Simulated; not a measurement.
# The substitutional impurity As_O in GaBO3 (R-3c) at charge −1

How does the lattice of GaBO3 (R-3c) respond to As_O at charge −1, and which states lie at the filling edge? The model is a cell of 80 host atoms with 1 O taken out and 1 As put in.

Calculated with an electronic-structure code; plane-wave PAW DFT, PBEsol and LDA; relaxation and single points of a defect supercell at fixed charge in a uniform background.

## (1) The structure

The cell holds 80 atoms: 16 Ga, 16 B, 47 O and 1 As. Its edges and angles: a = 10.832 Å, b = 10.832 Å, c = 10.832 Å, α = 50.1°, β = 50.1°, γ = 50.1°. It derives from GaBO3 (space group R-3c). Nearest the centre at fractional (0.625, 0.474, 0.276): As46 at 0.00 Å, B63 at 1.38 Å, Ga72 at 1.99 Å, Ga41 at 1.99 Å, O77 at 2.39 Å, O25 at 2.39 Å, O68 at 2.75 Å, O28 at 2.75 Å. The cell carries charge −1.

The host's dielectric constants go in as inputs: (3.90, 3.90, 3.48) for the electrons alone, (10.39, 10.39, 11.08) with the ions, computed on the host (DFPT, PBEsol).

The cell's shortest repeat is 9.2 Å.

## (2) Geometry, PBEsol

Random displacements of about 0.08 Å break the site symmetry at the start, so that the relaxation can reach a distorted minimum if there is one. Forces are taken at one point at (¼, ¼, ¼). The cell holds 1 electron more than the neutral one, with a uniform background that keeps it neutral on the whole.

Input file qm1.relax/input.yaml:

```yaml
crystal:
  lattice:
    - [4.58490462, 2.64709591, 9.44984534]
    - [-4.58490462, 2.64709591, 9.44984534]
    - [0.0, -5.29419183, 9.44984534]
  atoms:
    - { symbol: Ga, position: [0.25, 0.25, 0.25] }
    - { symbol: Ga, position: [0.0, 0.0, 0.0] }
    - { symbol: B, position: [0.125, 0.125, 0.125] }
    - { symbol: B, position: [0.375, 0.375, 0.375] }
    - { symbol: O, position: [0.47446154, 0.27553846, 0.125] }
    - { symbol: O, position: [0.125, 0.47446154, 0.27553846] }
    - { symbol: O, position: [0.27553846, 0.125, 0.47446154] }
    - { symbol: O, position: [0.375, 0.02553846, 0.22446154] }
    - { symbol: O, position: [0.22446154, 0.375, 0.02553846] }
    - { symbol: O, position: [0.02553846, 0.22446154, 0.375] }
    - { symbol: Ga, position: [0.25, 0.25, 0.75] }
    - { symbol: Ga, position: [0.0, 0.0, 0.5] }
    - { symbol: B, position: [0.125, 0.125, 0.625] }
    - { symbol: B, position: [0.375, 0.375, 0.875] }
    - { symbol: O, position: [0.47446154, 0.27553846, 0.625] }
    - { symbol: O, position: [0.125, 0.47446154, 0.77553846] }
    - { symbol: O, position: [0.27553846, 0.125, 0.97446154] }
    - { symbol: O, position: [0.375, 0.02553846, 0.72446154] }
    - { symbol: O, position: [0.22446154, 0.375, 0.52553846] }
    - { symbol: O, position: [0.02553846, 0.22446154, 0.875] }
    - { symbol: Ga, position: [0.25, 0.75, 0.25] }
    - { symbol: Ga, position: [0.0, 0.5, 0.0] }
    - { symbol: B, position: [0.125, 0.625, 0.125] }
    - { symbol: B, position: [0.375, 0.875, 0.375] }
    - { symbol: O, position: [0.47446154, 0.77553846, 0.125] }
    - { symbol: O, position: [0.125, 0.97446154, 0.27553846] }
    - { symbol: O, position: [0.27553846, 0.625, 0.47446154] }
    - { symbol: O, position: [0.375, 0.52553846, 0.22446154] }
    - { symbol: O, position: [0.22446154, 0.875, 0.02553846] }
    - { symbol: O, position: [0.02553846, 0.72446154, 0.375] }
    - { symbol: Ga, position: [0.25, 0.75, 0.75] }
    - { symbol: Ga, position: [0.0, 0.5, 0.5] }
    - { symbol: B, position: [0.125, 0.625, 0.625] }
    - { symbol: B, position: [0.375, 0.875, 0.875] }
    - { symbol: O, position: [0.47446154, 0.77553846, 0.625] }
    - { symbol: O, position: [0.125, 0.97446154, 0.77553846] }
    - { symbol: O, position: [0.27553846, 0.625, 0.97446154] }
    - { symbol: O, position: [0.375, 0.52553846, 0.72446154] }
    - { symbol: O, position: [0.22446154, 0.875, 0.52553846] }
    - { symbol: O, position: [0.02553846, 0.72446154, 0.875] }
    - { symbol: Ga, position: [0.75, 0.25, 0.25] }
    - { symbol: Ga, position: [0.5, 0.0, 0.0] }
    - { symbol: B, position: [0.625, 0.125, 0.125] }
    - { symbol: B, position: [0.875, 0.375, 0.375] }
    - { symbol: O, position: [0.97446154, 0.27553846, 0.125] }
    - { symbol: As, position: [0.625, 0.47446154, 0.27553846] }
    - { symbol: O, position: [0.77553846, 0.125, 0.47446154] }
    - { symbol: O, position: [0.875, 0.02553846, 0.22446154] }
    - { symbol: O, position: [0.72446154, 0.375, 0.02553846] }
    - { symbol: O, position: [0.52553846, 0.22446154, 0.375] }
    - { symbol: Ga, position: [0.75, 0.25, 0.75] }
    - { symbol: Ga, position: [0.5, 0.0, 0.5] }
    - { symbol: B, position: [0.625, 0.125, 0.625] }
    - { symbol: B, position: [0.875, 0.375, 0.875] }
    - { symbol: O, position: [0.97446154, 0.27553846, 0.625] }
    - { symbol: O, position: [0.625, 0.47446154, 0.77553846] }
    - { symbol: O, position: [0.77553846, 0.125, 0.97446154] }
    - { symbol: O, position: [0.875, 0.02553846, 0.72446154] }
    - { symbol: O, position: [0.72446154, 0.375, 0.52553846] }
    - { symbol: O, position: [0.52553846, 0.22446154, 0.875] }
    - { symbol: Ga, position: [0.75, 0.75, 0.25] }
    - { symbol: Ga, position: [0.5, 0.5, 0.0] }
    - { symbol: B, position: [0.625, 0.625, 0.125] }
    - { symbol: B, position: [0.875, 0.875, 0.375] }
    - { symbol: O, position: [0.97446154, 0.77553846, 0.125] }
    - { symbol: O, position: [0.625, 0.97446154, 0.27553846] }
    - { symbol: O, position: [0.77553846, 0.625, 0.47446154] }
    - { symbol: O, position: [0.875, 0.52553846, 0.22446154] }
    - { symbol: O, position: [0.72446154, 0.875, 0.02553846] }
    - { symbol: O, position: [0.52553846, 0.72446154, 0.375] }
    - { symbol: Ga, position: [0.75, 0.75, 0.75] }
    - { symbol: Ga, position: [0.5, 0.5, 0.5] }
    - { symbol: B, position: [0.625, 0.625, 0.625] }
    - { symbol: B, position: [0.875, 0.875, 0.875] }
    - { symbol: O, position: [0.97446154, 0.77553846, 0.625] }
    - { symbol: O, position: [0.625, 0.97446154, 0.77553846] }
    - { symbol: O, position: [0.77553846, 0.625, 0.97446154] }
    - { symbol: O, position: [0.875, 0.52553846, 0.72446154] }
    - { symbol: O, position: [0.72446154, 0.875, 0.52553846] }
    - { symbol: O, position: [0.52553846, 0.72446154, 0.875] }
  host:
    repeats: [2, 2, 2]
    atoms:
      - { symbol: Ga, position: [0.5, 0.5, 0.5] }
      - { symbol: Ga, position: [0.0, 0.0, 0.0] }
      # ... 8 more atoms of the perfect host
total_charge: -1
basis:
  ecutwfc: 420
  xc_grid: 2
hamiltonian:
  xc: pbesol
kpoints:
  mp_grid: { grid: [1, 1, 1], shift: [0.25, 0.25, 0.25] }
scf:
  occupations: { method: fixed }
  max_iter: 100
output:
  forces: true
  charged_corrections:
    epsilon: [3.9, 3.9, 3.48]
    static_epsilon: [10.39, 10.39, 11.08]
    defect_position: [0.625, 0.474446, 0.275554]
relax:
  f_tol: 0.02
  max_steps: 80
  random_displacement: { amplitude: 0.08, seed: 145 }
checkpoint:
  write: "../qm1.relax.run"
  compress: false
  write_wavefunctions: true
  write_every: 100000
```

Command:

```
> dft run input.yaml --threads 4 --pin off --max-ram 6594MiB --backend cpu --events-out ev --progress --plain --runs-dir out
```

Numbers of over 12 decimals in the logs are rounded to 6 here.

Output:

```text
[... repeated set-up lines and file paths are left out, and long positions are rounded to six places ...]
Engine: dft, aarch64-unknown-linux-gnu
Pseudopotentials: kind: paw
Pseudopotential: Ga, paw, valence charge 13, recommended cutoff 420 eV (normal), Ga.paw
Pseudopotential: B, paw, valence charge 3, recommended cutoff 420 eV (normal), B.paw
Pseudopotential: O, paw, valence charge 6, recommended cutoff 420 eV (normal), O.paw
Pseudopotential: As, paw, valence charge 15, recommended cutoff 420 eV (normal), As.paw
Functional definition: PBEsol
  exchange = pbesol_x
  correlation = pbesol_c
Crystal: 80 atoms, lattice volume = 688.139 Å³
Basis set: ecut = 420 eV, 13447 PW (Γ), exchange–correlation on 150×150×150 points (8 copies of the dense FFT grid, shifted against one another)
Bands: 357, of which v1, the nominal top of the filled ones, is band 277 counted from 1 (276 counted from 0)
Symmetry: 1 space group operations
k-points: 1
Non-local potential: Ga, projectors of the file, l = 0: 2, l = 1: 2, l = 2: 3, l = 3: 1
Non-local potential: B, projectors of the file, l = 0: 2, l = 1: 2, l = 2: 1
Non-local potential: O, projectors of the file, l = 0: 2, l = 1: 2, l = 2: 1
Non-local potential: As, projectors of the file, l = 0: 2, l = 1: 2, l = 2: 3, l = 3: 1
PAW form: soft (Blöchl's): semilocal exchange-correlation on the pseudo side does not see the compensation charge
PAW frozen core: Ga, regenerated for the run's functional, and the local potential with it (the file was generated under x = pbe(κ = 0.804, μ = 0.219515), c = pbe(β = 0.066725))
PAW frozen core: B, regenerated for the run's functional, and the local potential with it (the file was generated under x = pbe(κ = 0.804, μ = 0.219515), c = pbe(β = 0.066725))
PAW frozen core: O, regenerated for the run's functional, and the local potential with it (the file was generated under x = pbe(κ = 0.804, μ = 0.219515), c = pbe(β = 0.066725))
PAW frozen core: As, regenerated for the run's functional, and the local potential with it (the file was generated under x = pbe(κ = 0.804, μ = 0.219515), c = pbe(β = 0.066725))
PAW one-centre angular grid: Ga, 590 points (default); XC on 64 Gauss nodes
PAW one-centre angular grid: B, 110 points (default); XC on 64 Gauss nodes
PAW one-centre angular grid: O, 110 points (default); XC on 64 Gauss nodes
PAW one-centre angular grid: As, 590 points (default); XC on 64 Gauss nodes
Initial density: superposition of atomic densities (neutral atoms scaled as one to the charged cell's electrons: chi_scale 0, normalization atom), corrected by the library's trained network
Initial wavefunctions: pseudopotential atomic-orbital guess
Functional: x = pbesol(κ = 0.804, μ = 0.123457), c = pbesol(β = 0.046)
SCF iter   1: F=—  HF=-93527.697749 eV  |F-HF|=—  |Δ(HF+E_count)|=         —  Δρ=2.10e-2  dr2=3.38e0  ethr=1.77e-3  ⟨swp⟩=5.0  Hψ=1117  notcnv=0  defer=78
preconditioner: auto → Resta (q_TF=auto, 2.631 Å⁻¹)  ε∞=4.4  [insulator: Δε(μ)=2.138 eV  Ē_g=17.986 eV  n_scr=210 (ndim 8)  ℏωp=33.0 eV  f_vac=0.000  ε∞_Penn≈4.4]
SCF iter   2: F=—  HF=-93526.765168 eV  |F-HF|=—  |Δ(HF+E_count)|=   9.33e-1  Δρ=5.80e-3  dr2=4.91e-1  ethr=6.11e-4  ⟨swp⟩=2.0  Hψ=478  notcnv=0  defer=78
SCF iter   3: F=—  HF=-93526.623535 eV  |F-HF|=—  |Δ(HF+E_count)|=   1.42e-1  Δρ=2.58e-3  dr2=9.67e-2  ethr=8.86e-5  ⟨swp⟩=2.0  Hψ=647  notcnv=0  defer=78
SCF iter   4: F=—  HF=-93526.593592 eV  |F-HF|=—  |Δ(HF+E_count)|=   2.99e-2  Δρ=8.71e-4  dr2=4.05e-3  ethr=1.75e-5  ⟨swp⟩=3.0  Hψ=491  notcnv=0  defer=78
SCF iter   5: F=—  HF=-93526.594537 eV  |F-HF|=—  |Δ(HF+E_count)|=   9.46e-4  Δρ=5.40e-4  dr2=1.56e-3  ethr=7.31e-7  ⟨swp⟩=2.0  Hψ=647  notcnv=0  defer=78
SCF iter   6: F=—  HF=-93526.594145 eV  |F-HF|=—  |Δ(HF+E_count)|=   3.93e-4  Δρ=8.44e-5  dr2=3.85e-5  ethr=2.82e-7  ⟨swp⟩=2.0  Hψ=560  notcnv=0  defer=78
SCF iter   7: F=-93526.594145 eV  HF=-93526.594152 eV  |F-HF|=6.51e-6  |Δ(HF+E_count)|=   6.97e-6  Δρ=3.50e-5  dr2=6.52e-6  ethr=1.81e-9  ⟨swp⟩=4.0  Hψ=1192  notcnv=0
SCF 1 converged in 7 iterations: F = -93526.594145 eV  dr2 = 6.52e-6
  greatest PAW one-centre occupation: 1.000 electrons in one spin orbital (limit 2), on the As atom at site 45 (counted from 0), in its partial waves of l = 2
relax step   1: F+E_penalty+E_count = -93526.59414517 eV  Δ(F+E_penalty+E_count) = +0.000e0 eV  max|allowed force component| = 2.996e1 eV/Å  Δτ_max = 0.0000 Å  (7 SCF iters, dr2 threshold 1.00e-5 eV, accepted)
[... the SCF cycles and remarks between the steps are left out from here to the last step ...]
relax step   2: F+E_penalty+E_count = -93537.39496788 eV  Δ(F+E_penalty+E_count) = -1.080e1 eV  max|allowed force component| = 1.170e1 eV/Å  Δτ_max = 0.1985 Å  (7 SCF iters, dr2 threshold 1.00e-4 eV, accepted)
relax step   3: F+E_penalty+E_count = -93541.10002909 eV  Δ(F+E_penalty+E_count) = -3.705e0 eV  max|allowed force component| = 1.833e0 eV/Å  Δτ_max = 0.1427 Å  (7 SCF iters, dr2 threshold 1.00e-4 eV, accepted)
relax step   4: F+E_penalty+E_count = -93541.20504518 eV  Δ(F+E_penalty+E_count) = -1.050e-1 eV  max|allowed force component| = 2.243e0 eV/Å  Δτ_max = 0.2000 Å  (6 SCF iters, dr2 threshold 1.00e-4 eV, accepted)
relax step   5: F+E_penalty+E_count = -93541.64250591 eV  Δ(F+E_penalty+E_count) = -4.375e-1 eV  max|allowed force component| = 4.610e-1 eV/Å  Δτ_max = 0.2000 Å  (6 SCF iters, dr2 threshold 1.00e-4 eV, accepted)
relax step   6: F+E_penalty+E_count = -93541.74903855 eV  Δ(F+E_penalty+E_count) = -1.065e-1 eV  max|allowed force component| = 8.710e-1 eV/Å  Δτ_max = 0.1300 Å  (7 SCF iters, dr2 threshold 1.33e-5 eV, accepted)
relax step   7: F+E_penalty+E_count = -93541.72848122 eV  Δ(F+E_penalty+E_count) = +2.056e-2 eV  max|allowed force component| = 1.100e0 eV/Å  Δτ_max = 0.2000 Å  (6 SCF iters, dr2 threshold 4.74e-5 eV, rejected (line search))
relax step   8: F+E_penalty+E_count = -93541.85242534 eV  Δ(F+E_penalty+E_count) = -1.034e-1 eV  max|allowed force component| = 1.203e-1 eV/Å  Δτ_max = 0.0795 Å  (8 SCF iters, accepted)
relax step   9: F+E_penalty+E_count = -93541.85584811 eV  Δ(F+E_penalty+E_count) = -3.423e-3 eV  max|allowed force component| = 7.899e-2 eV/Å  Δτ_max = 0.0112 Å  (6 SCF iters, dr2 threshold 9.05e-7 eV, accepted)
relax step  10: F+E_penalty+E_count = -93541.85760795 eV  Δ(F+E_penalty+E_count) = -1.760e-3 eV  max|allowed force component| = 3.343e-2 eV/Å  Δτ_max = 0.0054 Å  (6 SCF iters, accepted)
SCF iter   1: F=—  HF=-93541.857182 eV  |F-HF|=—  |Δ(HF+E_count)|=         —  Δρ=4.82e-4  dr2=5.77e-4  ethr=8.67e-7  ⟨swp⟩=5.0  Hψ=727  notcnv=0  defer=78
SCF iter   2: F=—  HF=-93541.857024 eV  |F-HF|=—  |Δ(HF+E_count)|=   1.57e-4  Δρ=2.38e-4  dr2=1.37e-4  ethr=1.04e-7  ⟨swp⟩=2.0  Hψ=549  notcnv=0  defer=74
SCF iter   3: F=—  HF=-93541.857019 eV  |F-HF|=—  |Δ(HF+E_count)|=   5.62e-6  Δρ=4.51e-5  dr2=1.04e-5  ethr=2.48e-8  ⟨swp⟩=2.0  Hψ=558  notcnv=0  defer=74
SCF iter   4: F=—  HF=-93541.858120 eV  |F-HF|=—  |Δ(HF+E_count)|=   1.10e-3  Δρ=1.51e-5  dr2=1.19e-6  ethr=1.88e-9  ⟨swp⟩=2.0  Hψ=560  notcnv=0  defer=74
SCF iter   5: F=—  HF=-93541.858121 eV  |F-HF|=—  |Δ(HF+E_count)|=   1.74e-7  Δρ=4.34e-6  dr2=1.16e-7  ethr=2.15e-10  ⟨swp⟩=2.0  Hψ=513  notcnv=0  defer=74
SCF iter   6: F=-93541.858121 eV  HF=-93541.858121 eV  |F-HF|=1.01e-8  |Δ(HF+E_count)|=   1.48e-8  Δρ=1.72e-6  dr2=1.69e-8  ethr=1.81e-11  ⟨swp⟩=5.0  Hψ=1193  notcnv=0
SCF 11 converged in 6 iterations: F = -93541.858121 eV  dr2 = 1.69e-8
relax step  11: F+E_penalty+E_count = -93541.85812059 eV  Δ(F+E_penalty+E_count) = -5.126e-4 eV  max|allowed force component| = 1.784e-2 eV/Å  Δτ_max = 0.0052 Å  (6 SCF iters, accepted)
NSCF: frozen V_eff on 1 k-points
the band table was solved once a step of the walk had ended and its energy, with any forces and stress, was formed, with the checks that follow a solve (1463 applications of the Hamiltonian). They found nothing against the state; [...]
SCF converged after 6 iterations
Free energy (F): -93541.858121 eV
Harris-Foulkes:  -93541.858121 eV  (|F-HF|=1.01e-8)
Internal energy: -93541.858121 eV  (E = F + TS)
E sigma→0 (E₀):  -93541.858121 eV
Fermi energy:    10.072983 eV
--- Per-component energies (eV) ---
  E_band       = -612.021582
  E_kinetic    = 11086.330504
  E_local      = -45278.687695  (includes V_loc(G=0)·N_el)
  E_nonlocal   = 8774.145821
  E_hartree    = 19602.575575
  E_xc         = -5092.624402
  E_vxc        = -5997.681366  (∫ρ·V_xc dr)
  E_paw        = -41559.530426  (= ΣΔE_a)
  E_vpaw       = -8401.394099  (= ΣTr[D̂ρ^β])
  E_aug_tail   = 0.116899  (compensation charges beyond the density's cutoff)
  E_ewald      = -41090.852377
  E_core_change = 16.667980  (= ΣΔE_core)
  E_smearing   = -0.000000  (= −TS)
  E_closure    = 0.000000  (closes the sum)
  E_deformation_potential = -17.425090  (in the stress; not in F)
  Σ components = -93541.858121   (vs F -93541.858121, Δ=0.00e0)
--- Forces (eV/Å), atoms counted from 1 ---
  atom   1  Ga    -0.00091366     0.00619015     0.00381138
  atom   2  Ga    -0.00036008     0.00117165    -0.00037380
  [... 12 atoms left out ...]
  atom  15  O     -0.00166132     0.00134713    -0.00025585
  [... 9 atoms left out ...]
  atom  25  O     -0.00597292    -0.00129189     0.00233310
  [... 2 atoms left out ...]
  atom  28  O      0.00505562    -0.00107706    -0.00249312
  [... 12 atoms left out ...]
  atom  41  Ga    -0.01775828    -0.01333486    -0.01670852
  [... 4 atoms left out ...]
  atom  46  As     0.01238707     0.00142077     0.00071877
  atom  47  O     -0.00128476    -0.00649007     0.01042623
  [... 15 atoms left out ...]
  atom  63  B     -0.00372882    -0.00657808    -0.00180592
  [... 4 atoms left out ...]
  atom  68  O     -0.00506048    -0.00778873    -0.00728919
  [... 3 atoms left out ...]
  atom  72  Ga    -0.00654490     0.00132117    -0.00533352
  [... 4 atoms left out ...]
  atom  77  O      0.00500911     0.00819037     0.00049463
  [... 3 atoms left out ...]
  max |Σ_I F_I| component: 1.02e-4 eV/Å
--- Charged-cell corrections in eV (Makov–Payne, q = -1.000 e, ε = [10.390, 10.390, 11.080]) ---
  F (periodic)     = -93541.858121  (uncorrected; the corrections below are reported, never added to it)
  E_corr1          = +0.220341  (monopole, q²α_M/2ε̄L, of the cell on which ε is isotropic)
  F Makov-Payne    = -93541.637780  (F + E_corr1; no measured alignment; for a localised charge, not one spread in a band: unchecked)
  no potential alignment in this run, which stands beside a crystal: run the host's input off dft write-host-input, and read the two finished runs by dft place-levels (neither reads a slab, a wire or a sheet, whose cell leaves a vacuum)
--- Band table (eV) ---
  k-point 0: bands = ["-23.7509", "-23.7344", "-23.6935", "-23.6826", [... 349 left out ...] "20.7288", "20.8523", "20.8655", "20.9733"]
--- Relaxed structure (11 steps of the walk, 10 accepted, 0 SCFs on fresh bases) ---
  F+E_penalty+E_count = -93541.85812059 eV   max|allowed force component| = 1.784e-2 eV/Å
  atoms:
    - { symbol: Ga, position: [0.234877, 0.253953, 0.257000] }
    - { symbol: Ga, position: [0.002410, -0.001244, -0.003466] }
    [... 12 atoms left out ...]
    - { symbol: O, position: [0.467791, 0.264355, 0.636936] }
    [... 9 atoms left out ...]
    - { symbol: O, position: [0.474217, 0.785684, 0.113137] }
    [... 2 atoms left out ...]
    - { symbol: O, position: [0.382975, 0.523022, 0.226301] }
    [... 12 atoms left out ...]
    - { symbol: Ga, position: [0.746353, 0.231248, 0.243182] }
    [... 4 atoms left out ...]
    - { symbol: As, position: [0.674319, 0.440981, 0.297272] }
    - { symbol: O, position: [0.774381, 0.106150, 0.489788] }
    [... 15 atoms left out ...]
    - { symbol: B, position: [0.635389, 0.651579, 0.098180] }
    [... 4 atoms left out ...]
    - { symbol: O, position: [0.897439, 0.536481, 0.217654] }
    [... 3 atoms left out ...]
    - { symbol: Ga, position: [0.477524, 0.507334, 0.529485] }
    [... 4 atoms left out ...]
    - { symbol: O, position: [0.783482, 0.640152, 0.950467] }
    [... 3 atoms left out ...]
```

Elapsed: 2.4 min, on 4 threads of Arm Neoverse V2, shared host; peak memory 1.8 GiB; 9.1 min of CPU time.

Step by step:

| step | energy less that of the first step (eV) | largest force component (eV/Å) |
| --- | --- | --- |
| 1 | 0.0000 | 29.9569 |
| 2 | -10.8008 | 11.6953 |
| 3 | -14.5059 | 1.8333 |
| 4 | -14.6109 | 2.2435 |
| 5 | -15.0484 | 0.4610 |
| 6 | -15.1549 | 0.8710 |
| 7 | -15.1343 | 1.0997 |
| 8 | -15.2583 | 0.1203 |
| 9 | -15.2617 | 0.0790 |
| 10 | -15.2635 | 0.0334 |
| 11 | -15.2640 | 0.0178 |

Relaxation step 7 was tried and not accepted.

The atoms that moved most (Å, from the sites as typed, ahead of the random displacement, the mean shift of all atoms taken out):

| atom | dx | dy | dz | length |
| --- | --- | --- | --- | --- |
| As46 | 0.387 | -0.073 | 0.350 | 0.527 |
| Ga41 | 0.076 | -0.023 | -0.281 | 0.292 |
| O68 | 0.060 | 0.125 | 0.246 | 0.283 |
| Ga72 | -0.130 | -0.196 | 0.131 | 0.268 |
| B63 | -0.067 | 0.240 | 0.091 | 0.266 |
| B44 | -0.126 | 0.007 | -0.204 | 0.240 |
| O59 | -0.052 | -0.027 | 0.232 | 0.240 |
| O77 | -0.026 | 0.189 | -0.013 | 0.191 |

The largest force component ends at 0.0178 eV/Å, within the tolerance of 0.02 eV/Å. The energy fell by 15.26 eV, counted from the randomly displaced start.

Neighbours of As46 at the end:

| atom | distance (Å) |
| --- | --- |
| B63 | 1.911 |
| B44 | 2.111 |
| Ga72 | 2.205 |
| Ga41 | 2.227 |
| O47 | 2.613 |
| O59 | 2.626 |
| O45 | 2.628 |
| O68 | 2.654 |
| O77 | 2.709 |

Among the atoms that came to bonding distance: B44–As46 2.11 Å (from 2.86).

(Part 1 of 2 ends here.)

[Logs are printed without paths, hosts, clocks, repeated set-up lines and the standing remarks that a program may print on its own settings, such as how far it seeks lower states.]

[Hosts, paths, dates, database ids (printed as entryN), source tags and the programs' standing remarks are cut or masked in the printed files.]

[A defect's name tells the site on which it was built; relaxed atoms can leave that site.]

[For some hosts the program warned that the k-mesh of the response run may be too coarse for force constants and the static dielectric constant; such warnings are not shown here.]
